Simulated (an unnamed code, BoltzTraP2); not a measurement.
**Strain and the band edges of NaCl**

Aim: how do the band edges of NaCl move and split under small strains?

Calculated with the unnamed code; DFT PBE, scalar-relativistic, plane waves, PAW.

The database entry behind the starting cell differs from later determinations by our own check (an axis about 0.4 % short against later determinations), so it need not match the best structure at ambient conditions.

## 1. The structure

The structure is cubic, space group Fm-3m (No. 225). The conventional cell has a = 5.620 Å, b = 5.620 Å, c = 5.620 Å, α = 90.00°, β = 90.00°, γ = 90.00°. Na has 6 Cl at 2.81 Å nearest. Nearest to Cl lie 6 Na at 2.81 Å. Farther neighbours and most contacts between anions are not listed.

## 2. The cell as tabulated

The cell keeps its given size, so that the results do not carry the functional's error in volume. Symmetry or small forces leave the ions in place.

Contents of input.yaml:

```yaml
crystal:
  lattice:
    - [0.0, 2.81, 2.81]
    - [2.81, 0.0, 2.81]
    - [2.81, 2.81, 0.0]
  atoms:
    - { symbol: Na, position: [0.0, 0.0, 0.0] }
    - { symbol: Cl, position: [0.5, 0.5, 0.5] }
kpoints:
  mp_grid: { grid: [8, 8, 8] }
hamiltonian:
  xc: pbe
scf:
  occupations: { method: gaussian, width: 0.02 }
output:
  forces: true
  stress: true
  eigenvalues: true
  populations: true
```

Run with:

```console
$ dft run input.yaml --threads 4 --pin off --max-ram 9216MiB --backend cpu --events-out ev --progress --plain --runs-dir out
```

Numbers of over 12 decimals in the logs are rounded to 6 here.

What it wrote:

```text
Engine: dft, aarch64-unknown-linux-gnu
Pseudopotentials: kind: paw
Pseudopotential: Na, paw, valence charge 9, recommended cutoff 420 eV (normal), Na.paw
Pseudopotential: Cl, paw, valence charge 7, recommended cutoff 420 eV (normal), Cl.paw
Functional definition: PBE
  parameter kappa = 0.804
  parameter beta = 0.066725
  exchange = pbe_x(kappa = kappa, mu = beta*pi^2/3)
[...]
k-point 1: bands = [... 4 lower, -11.4457, 0.8126, 1.1450, 1.1450, 6.8351, 11.7129, 12.4212, 12.4212]
  k-point 2: bands = [... 4 lower, -11.3264, 0.0741, 1.0480, 1.0480, 7.8096, 11.1869, 12.5117, 12.5117]
  k-point 28: bands = [... 4 lower, -11.0830, -0.0193, -0.0193, 0.4215, 10.0275, 10.8855, 10.8855, 12.5501]
--- Löwdin populations: 2 sites ---
  site symbol       q [e]
     0     Na      8.3003
     1     Cl      7.6634
  spilling = 0.002270 (of n_electrons = 16.000000)
[key lines of the parts left out:]
SCF converged after 7 iterations
Free energy (F): -2569.549294 eV
Fermi energy:    3.760995 eV
P = ⅓ Tr σ = 1.0441 GPa (10.441 kbar)
```

It took 0.45 s on 4 threads of Arm Neoverse V2, shared host; peak memory 0.29 GiB; 1.3 s of CPU time.

This step gave:

```
free energy                         : -2569.5493 eV
pressure                            : 1.044 GPa
energy per atom                     : -1284.7746 eV
volume per atom                     : 22.19 Å³
VBM k                               : 0, 0, 0
CBM k                               : 0, 0, 0
gap on the ground-state mesh        : 5.149 eV
direct gap on the ground-state mesh : 5.149 eV
```

At this level the gap is 5.15 eV on the k-mesh of the self-consistent run, which can miss the band edges.

## 3. Effective masses

Central differences along 13 directions give the curvature at each extremum. Two step lengths are used, which the caption names.

input.yaml, the sections that differ from step 2:

```yaml
scf:
  occupations: { method: gaussian, width: 0.01 }
  n_extra_bands: 8
output:
  eigenvalues: true
  eigenstates:
    kpoints:
      - [0.0, 0.0, 0.0]
      - [0.0, 0.003577803, 0.003577803]
      - [0.003577803, 0.0, 0.003577803]
      - [0.003577803, 0.003577803, 0.0]
      - [0.002529889, 0.002529889, 0.005059778]
      - [-0.002529889, 0.002529889, 0.0]
      - [0.002529889, 0.005059778, 0.002529889]
      - [-0.002529889, 0.0, 0.002529889]
      [... 98 more points cut here ...]
checkpoint:
  read: start.run
  write: ck
  compress: false
  write_wavefunctions: false
  write_every: 100000
# crystal, kpoints, hamiltonian: as in step 2
```

What it wrote:

```text
Warning: checkpoint.read: basis.xc_grid differs: saved 2, current 1 (points along each axis for each point of the dense box; where the key is left out runs that use forces, runs that use the stress, dielectric runs by a finite field, finite-displacement phonons, runs of phonons.displacement_patterns under a GGA or a meta-GGA, phonons by method: dfpt, dielectric runs by the response, runs on support functions, runs on [...]
[...]
--- Band table (eV; the first three rows and the last of 29) ---
  k-point 0: bands = [... 4 lower, -11.4939, 1.1864, 1.1864, 1.1864, 6.3353, 12.2295, 12.2295, 12.2295, ... 4 higher]
  k-point 1: bands = [... 4 lower, -11.4458, 0.8125, 1.1449, 1.1449, 6.8351, 11.7129, 12.4212, 12.4212, ... 4 higher]
  k-point 2: bands = [... 4 lower, -11.3266, 0.0740, 1.0479, 1.0479, 7.8095, 11.1868, 12.5118, 12.5118, ... 4 higher]
  k-point 28: bands = [... 4 lower, -11.0832, -0.0194, -0.0194, 0.4214, 10.0276, 10.8854, 10.8854, 12.5502, ... 4 higher]
[key lines of the parts left out:]
SCF converged after 3 iterations
Free energy (F): -2569.549272 eV
Fermi energy:    3.760876 eV
```

It took 0.93 s on 4 threads; peak memory 0.27 GiB.

This step gave:

| Item | Value |
| --- | --- |
| gap | 5.149 eV |
| least direct gap at the extrema | 5.149 eV |

Principal masses from central differences at 0.008 and 0.03 1/Å; none where several bands meet, where no mass tensor could be fitted or where the gap at the point is too small for a parabola. Band extrema:

| band | point | k1 | k2 | k3 | valleys in the zone | degeneracy | E - E_VBM (eV) | direct gap there (eV) | m1 (m_e) | m2 (m_e) | m3 (m_e) | DOS mass of one valley (m_e) | conductivity mass (m_e) | non-parabolicity (1/eV) |
| --- | --- | --- | --- | --- | --- | --- | --- | --- | --- | --- | --- | --- | --- | --- |
| conduction | Γ | 0 | 0 | 0 | 1 | 1 | 5.149 | 5.149 | 0.398 | 0.398 | 0.398 | 0.398 | 0.398 | - |
| valence | Γ | 0 | 0 | 0 | 1 | 3 | 0 | 5.149 | - | - | - | - | - | - |

The refined gap is 5.149 eV, within a few meV of the value on the ground-state mesh. The valence top is threefold here, which spin–orbit coupling would split.

## 4. Strained cell: uniform, +0.5 %

Uniform scaling of the cell gives the volume potentials and the stiffness against it.

The cell differs from the one that the last finished run ended in (a 3.974 → 3.994 Å, b 3.974 → 3.994 Å, c 3.974 → 3.994 Å).

Contents of input.yaml:

```yaml
crystal:
  lattice:
    - [0.0, 2.82405, 2.82405]
    - [2.82405, 0.0, 2.82405]
    - [2.82405, 2.82405, 0.0]
  atoms:
    - { symbol: Na, position: [0.0, 0.0, 0.0] }
    - { symbol: Cl, position: [0.5, 0.5, 0.5] }
kpoints:
  mp_grid: { grid: [6, 6, 6] }
hamiltonian:
  xc: pbe
scf:
  occupations: { method: gaussian, width: 0.01 }
  n_extra_bands: 8
output:
  forces: true
  stress: true
  eigenvalues: true
  eigenstates: { kpoints: [[0.0, 0.0, 0.0], [0.0, 0.0, 0.0]] }
  write_potential: true
  volumetric_format: npy
```

What it wrote:

```text
[...]
Crystal: 2 atoms, lattice volume = 45.045 Å³
Basis set: ecut = 420 eV, 893 PW (Γ), exchange–correlation on 54×54×54 points (8 copies of the dense FFT grid, shifted against one another)
Bands: 16, of which v1, the nominal top of the filled ones, is band 8 counted from 1 (7 counted from 0)
Symmetry: 48 space group operations
[...]
k-points: 16 of 216
[...]
k-point 0: bands = [... 4 lower, -11.5741, 1.0724, 1.0724, 1.0724, 6.1631, 12.1016, 12.1016, 12.1016, ... 4 higher]
  k-point 1: bands = [... 4 lower, -11.4952, 0.4770, 1.0043, 1.0043, 6.9729, 11.3418, 12.3759, 12.3759, ... 4 higher]
  k-point 2: bands = [... 4 lower, -11.3306, -0.4454, 0.8742, 0.8742, 8.0978, 11.1134, 12.1789, 12.1789, ... 4 higher]
  k-point 15: bands = [... 4 lower, -11.1846, -0.3503, 0.1702, 0.3644, 9.4154, 9.9330, 11.5367, 13.0629, ... 4 higher]
[key lines of the parts left out:]
SCF converged after 6 iterations
Free energy (F): -2569.552761 eV
Fermi energy:    3.617780 eV
P = ⅓ Tr σ = 0.6341 GPa (6.341 kbar)
```

Wall time 0.42 s (4 threads); peak memory 0.27 GiB.

From the run's Fermi level; bands 1 to 8 are filled. Levels at the listed points:

| k1 | k2 | k3 | band 6 (eV) | band 7 (eV) | band 8 (eV) | band 9 (eV) | band 10 (eV) | band 11 (eV) |
| --- | --- | --- | --- | --- | --- | --- | --- | --- |
| 0 | 0 | 0 | -2.545 | -2.545 | -2.545 | 2.545 | 8.484 | 8.484 |
| 0 | 0 | 0 | -2.545 | -2.545 | -2.545 | 2.545 | 8.484 | 8.484 |

The pressure is 0.63 GPa.

The run ends at a pressure of 0.63 GPa.

## 5. Strained cell: uniform, -0.5 %

The opposite sign, so that central differences cancel the even orders.

The cell differs from the one that the last finished run ended in (a 3.994 → 3.954 Å, b 3.994 → 3.954 Å, c 3.994 → 3.954 Å).

Edit input.yaml of step 4 so:

```diff
@@ -2,5 +2,5 @@
   lattice:
-    - [0.0, 2.82405, 2.82405]
-    - [2.82405, 0.0, 2.82405]
-    - [2.82405, 2.82405, 0.0]
+    - [0.0, 2.79595, 2.79595]
+    - [2.79595, 0.0, 2.79595]
+    - [2.79595, 2.79595, 0.0]
   atoms:
```

What it wrote:

```text
[...]
Crystal: 2 atoms, lattice volume = 43.714 Å³
Basis set: ecut = 420 eV, 869 PW (Γ), exchange–correlation on 54×54×54 points (8 copies of the dense FFT grid, shifted against one another)
Bands: 16, of which v1, the nominal top of the filled ones, is band 8 counted from 1 (7 counted from 0)
Symmetry: 48 space group operations
[...]
k-points: 16 of 216
[...]
k-point 0: bands = [... 4 lower, -11.4115, 1.3036, 1.3036, 1.3036, 6.5121, 12.3597, 12.3597, 12.3597, ... 4 higher]
  k-point 1: bands = [... 4 lower, -11.3254, 0.6800, 1.2309, 1.2309, 7.3390, 11.6114, 12.6480, 12.6480, ... 4 higher]
  k-point 2: bands = [... 4 lower, -11.1453, -0.2862, 1.0924, 1.0924, 8.4273, 11.4873, 12.4748, 12.4748, ... 4 higher]
  k-point 15: bands = [... 4 lower, -10.9876, -0.1899, 0.3550, 0.5586, 9.7566, 10.1870, 11.9065, 13.4557, ... 4 higher]
[key lines of the parts left out:]
SCF converged after 7 iterations
Free energy (F): -2569.544055 eV
Fermi energy:    3.907842 eV
P = ⅓ Tr σ = 1.4853 GPa (14.853 kbar)
```

Elapsed: 0.43 s, on 4 threads; peak memory 0.27 GiB; 1.2 s of CPU time.

From the run's Fermi level; bands 1 to 8 are filled. Levels at the listed points:

| k1 | k2 | k3 | band 6 (eV) | band 7 (eV) | band 8 (eV) | band 9 (eV) | band 10 (eV) | band 11 (eV) |
| --- | --- | --- | --- | --- | --- | --- | --- | --- |
| 0 | 0 | 0 | -2.604 | -2.604 | -2.604 | 2.604 | 8.452 | 8.452 |
| 0 | 0 | 0 | -2.604 | -2.604 | -2.604 | 2.604 | 8.452 | 8.452 |

The pressure is 1.49 GPa.

The run ends at a pressure of 1.49 GPa.

## 6. Strained cell: along z, +0.5 %

A stretch along z lowers the symmetry: it can split degenerate edges and shift valleys on the z axis against those on x and y.

The cell differs from the one that the last finished run ended in (a 3.954 → 3.984 Å, b 3.954 → 3.984 Å, c 3.954 → 3.974 Å).

Edit input.yaml of step 5 so:

```diff
@@ -2,5 +2,5 @@
   lattice:
-    - [0.0, 2.79595, 2.79595]
-    - [2.79595, 0.0, 2.79595]
-    - [2.79595, 2.79595, 0.0]
+    - [0.0, 2.81, 2.82405]
+    - [2.81, 0.0, 2.82405]
+    - [2.81, 2.81, 0.0]
   atoms:
```

What it wrote:

```text
[...]
Crystal: 2 atoms, lattice volume = 44.598 Å³
Basis set: ecut = 420 eV, 893 PW (Γ), exchange–correlation on 54×54×54 points (8 copies of the dense FFT grid, shifted against one another)
Bands: 16, of which v1, the nominal top of the filled ones, is band 8 counted from 1 (7 counted from 0)
Symmetry: 16 space group operations
[...]
k-points: 30 of 216
[...]
k-point 0: bands = [... 4 lower, -11.5209, 1.1467, 1.1467, 1.1507, 6.2775, 12.1620, 12.1992, 12.1992, ... 4 higher]
  k-point 1: bands = [... 4 lower, -11.4396, 0.5434, 1.0783, 1.0786, 7.0930, 11.4307, 12.4496, 12.4817, ... 4 higher]
  k-point 2: bands = [... 4 lower, -11.2700, -0.3934, 0.9436, 0.9477, 8.2065, 11.2360, 12.2523, 12.3009, ... 4 higher]
  k-point 29: bands = [... 4 lower, -11.1360, -0.5271, 0.5538, 0.5538, 8.6801, 9.2038, 12.4753, 15.9979, ... 4 higher]
[key lines of the parts left out:]
SCF converged after 7 iterations
Free energy (F): -2569.550520 eV
Fermi energy:    3.714082 eV
P = ⅓ Tr σ = 0.9061 GPa (9.061 kbar)
```

The job ended after 0.6 s (4 threads; peak memory 0.28 GiB).

From the run's Fermi level; bands 1 to 8 are filled. Levels at the listed points:

| k1 | k2 | k3 | band 6 (eV) | band 7 (eV) | band 8 (eV) | band 9 (eV) | band 10 (eV) | band 11 (eV) |
| --- | --- | --- | --- | --- | --- | --- | --- | --- |
| 0 | 0 | 0 | -2.567 | -2.567 | -2.563 | 2.563 | 8.448 | 8.485 |
| 0 | 0 | 0 | -2.567 | -2.567 | -2.563 | 2.563 | 8.448 | 8.485 |

The run ends at a pressure of 0.91 GPa.

## 7. Strained cell: along z, -0.5 %

The same strain reversed: the difference of the two runs gives the linear term.

The cell differs from the one that the last finished run ended in (a 3.984 → 3.964 Å, b 3.984 → 3.964 Å, γ 59.8 → 60.2°).

Edit input.yaml of step 6 so:

```diff
@@ -2,4 +2,4 @@
   lattice:
-    - [0.0, 2.81, 2.82405]
-    - [2.81, 0.0, 2.82405]
+    - [0.0, 2.81, 2.79595]
+    - [2.81, 0.0, 2.79595]
     - [2.81, 2.81, 0.0]
```

What it wrote:

```text
[...]
Crystal: 2 atoms, lattice volume = 44.154 Å³
Basis set: ecut = 420 eV, 877 PW (Γ), exchange–correlation on 54×54×54 points (8 copies of the dense FFT grid, shifted against one another)
Bands: 16, of which v1, the nominal top of the filled ones, is band 8 counted from 1 (7 counted from 0)
Symmetry: 16 space group operations
[...]
k-points: 30 of 216
[...]
k-point 0: bands = [... 4 lower, -11.4666, 1.2225, 1.2265, 1.2265, 6.3938, 12.2603, 12.2603, 12.2980, ... 4 higher]
  k-point 1: bands = [... 4 lower, -11.3829, 0.6111, 1.1539, 1.1542, 7.2151, 11.5206, 12.5402, 12.5726, ... 4 higher]
  k-point 2: bands = [... 4 lower, -11.2081, -0.3402, 1.0164, 1.0205, 8.3163, 11.3607, 12.3505, 12.4000, ... 4 higher]
  k-point 29: bands = [... 4 lower, -11.0647, -0.4725, 0.6075, 0.6075, 8.7839, 9.2473, 12.6884, 16.1193, ... 4 higher]
[key lines of the parts left out:]
SCF converged after 7 iterations
Free energy (F): -2569.547618 eV
Fermi energy:    3.810194 eV
P = ⅓ Tr σ = 1.1899 GPa (11.899 kbar)
```

Elapsed: 0.56 s, on 4 threads; peak memory 0.28 GiB.

From the run's Fermi level; bands 1 to 8 are filled. Levels at the listed points:

| k1 | k2 | k3 | band 6 (eV) | band 7 (eV) | band 8 (eV) | band 9 (eV) | band 10 (eV) | band 11 (eV) |
| --- | --- | --- | --- | --- | --- | --- | --- | --- |
| 0 | 0 | 0 | -2.588 | -2.584 | -2.584 | 2.584 | 8.45 | 8.45 |
| 0 | 0 | 0 | -2.588 | -2.584 | -2.584 | 2.584 | 8.45 | 8.45 |

The run ends at a pressure of 1.19 GPa.

(Continued in part 2 of 2.)

[Launcher and loader lines and one remark on files are left out of these logs.]

[Logs are printed without paths, hosts, clocks, repeated set-up lines and the standing remarks that a program may print on its own settings, such as how far it seeks lower states.]

[Hosts, paths, dates, database ids (printed as entryN), source tags and the programs' standing remarks are cut or masked in the printed files.]
